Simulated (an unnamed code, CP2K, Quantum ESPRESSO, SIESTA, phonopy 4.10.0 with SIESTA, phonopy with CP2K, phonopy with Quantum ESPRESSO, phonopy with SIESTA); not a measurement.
# PtS2: vibrational entropy S against temperature, fitted and tested on a withheld row

System: PtS2, 1 Pt and 2 S in the cell, space group P-3m1. Cell as run: a = 3.571, b = 3.571, c = 4.412 Å, angles 90.0, 90.0, 120.0°, 3 atoms.

Method: DFT LDA, numerical atomic orbitals (DZP), PseudoDojo norm-conserving pseudopotentials converted to PSML (phonopy 4.10.0 with SIESTA 5.4.2). Settings shared by all rows: grid guard on, DZP basis, cutoff 800 Ry, orbital energy shift 0.005 Ry, smearing width 0.01 eV, 5×5×3 k-mesh, own relaxed cell on, 2×2×2 supercell, displacement 0.01 Å, n displaced cells 3. These are harmonic frequencies at zero temperature: anharmonic shifts and linewidths and thermal expansion are left out. Spin-orbit coupling is left out, which can matter for the heavy elements here. The q mesh stands for a supercell only 7.1 Å across, so branches between the solved wavevectors are rough.

Harmonic thermodynamic functions per atom, summed by phonopy over a mesh off the zone centre; melting is ignored.

Computed values, one withheld:

```
temperature (K)  vibrational entropy S (J/mol-atom/K)
              0                                  0.00
             50                                  1.83
            100                                  6.45
            200                                 16.62
            300                                 24.89
            400                                 31.36
            500                                     ?
            600                                 40.94
            700                                 44.68
            800                                 47.93
            900                                 50.82
           1000                                 53.41
```

**Question.** Fit the rows given and predict the vibrational entropy S at temperature = 500 K.

**Law.** At high temperature the harmonic entropy is S = 3R [ln(T/θ₀) + 1] + b/T², with kθ₀ the geometric mean of ħω, so S − 3R ln T is a straight line in 1/T² (3R = 24.943 J/(mol K), T in K). Only rows from 300 K up are used. In symbols, S − 3R ln T = c0 + c1 (10⁴/T²), with vibrational entropy S in J/mol-atom/K.

**Fit.** Least squares on 7 rows: the means are 0.0371096 for 10⁴/T² and -118.482 for S − 3R ln T; the sums about the means are Sxx = 0.00829651 and Sxy = 0.124171. So c1 = Sxy/Sxx = 14.9666 and c0 = -118.482 − c1 × 0.0371096 = -119.037.

```
temperature (K)    10⁴/T²  S − 3R ln T  computed     fit  computed − fit
            300   0.11111    -117.3817     24.89  24.898          -0.008
            400    0.0625    -118.0875     31.36  31.346           0.014
            600  0.027778    -118.6212     40.94  40.940           0.000
            700  0.020408    -118.7262     44.68  44.675           0.005
            800  0.015625    -118.8069     47.93  47.934          -0.004
            900  0.012346    -118.8549     50.82  50.823          -0.003
           1000      0.01    -118.8929     53.41  53.416          -0.006
```

The intercept is 3R (1 − ln θ₀), so θ₀ = exp(1 − c0/3R) = 321 K, or 223 cm⁻¹.

**Prediction.** At temperature = 500 K, 10⁴/T² = 0.04, the fit gives S − 3R ln T = -118.4383, so the law predicts 36.575 J/mol-atom/K. The computed value is 36.58 J/mol-atom/K, within one unit of its last digit of the prediction. The row lies between fitted rows, so this is an interpolation.

Run time: 5.2 min on 4 threads of AMD EPYC 9R14 (Zen 4), shared host (SIESTA, forces on displaced supercells, LDA, PtS2, 3 atoms in the unit cell, k-mesh 5×5×3, basis DZP, supercell 2×2×2).

[Host names and launcher messages were left out of these logs when they were recorded.]

[Logs are printed without paths, hosts, clocks, repeated set-up lines and the standing remarks that a program may print on its own settings, such as how far it seeks lower states.]

[Hosts, paths, dates, database ids (printed as entryN), source tags and the programs' standing remarks are cut or masked in the printed files.]

[This study's Quantum ESPRESSO runs used version 7.5.]
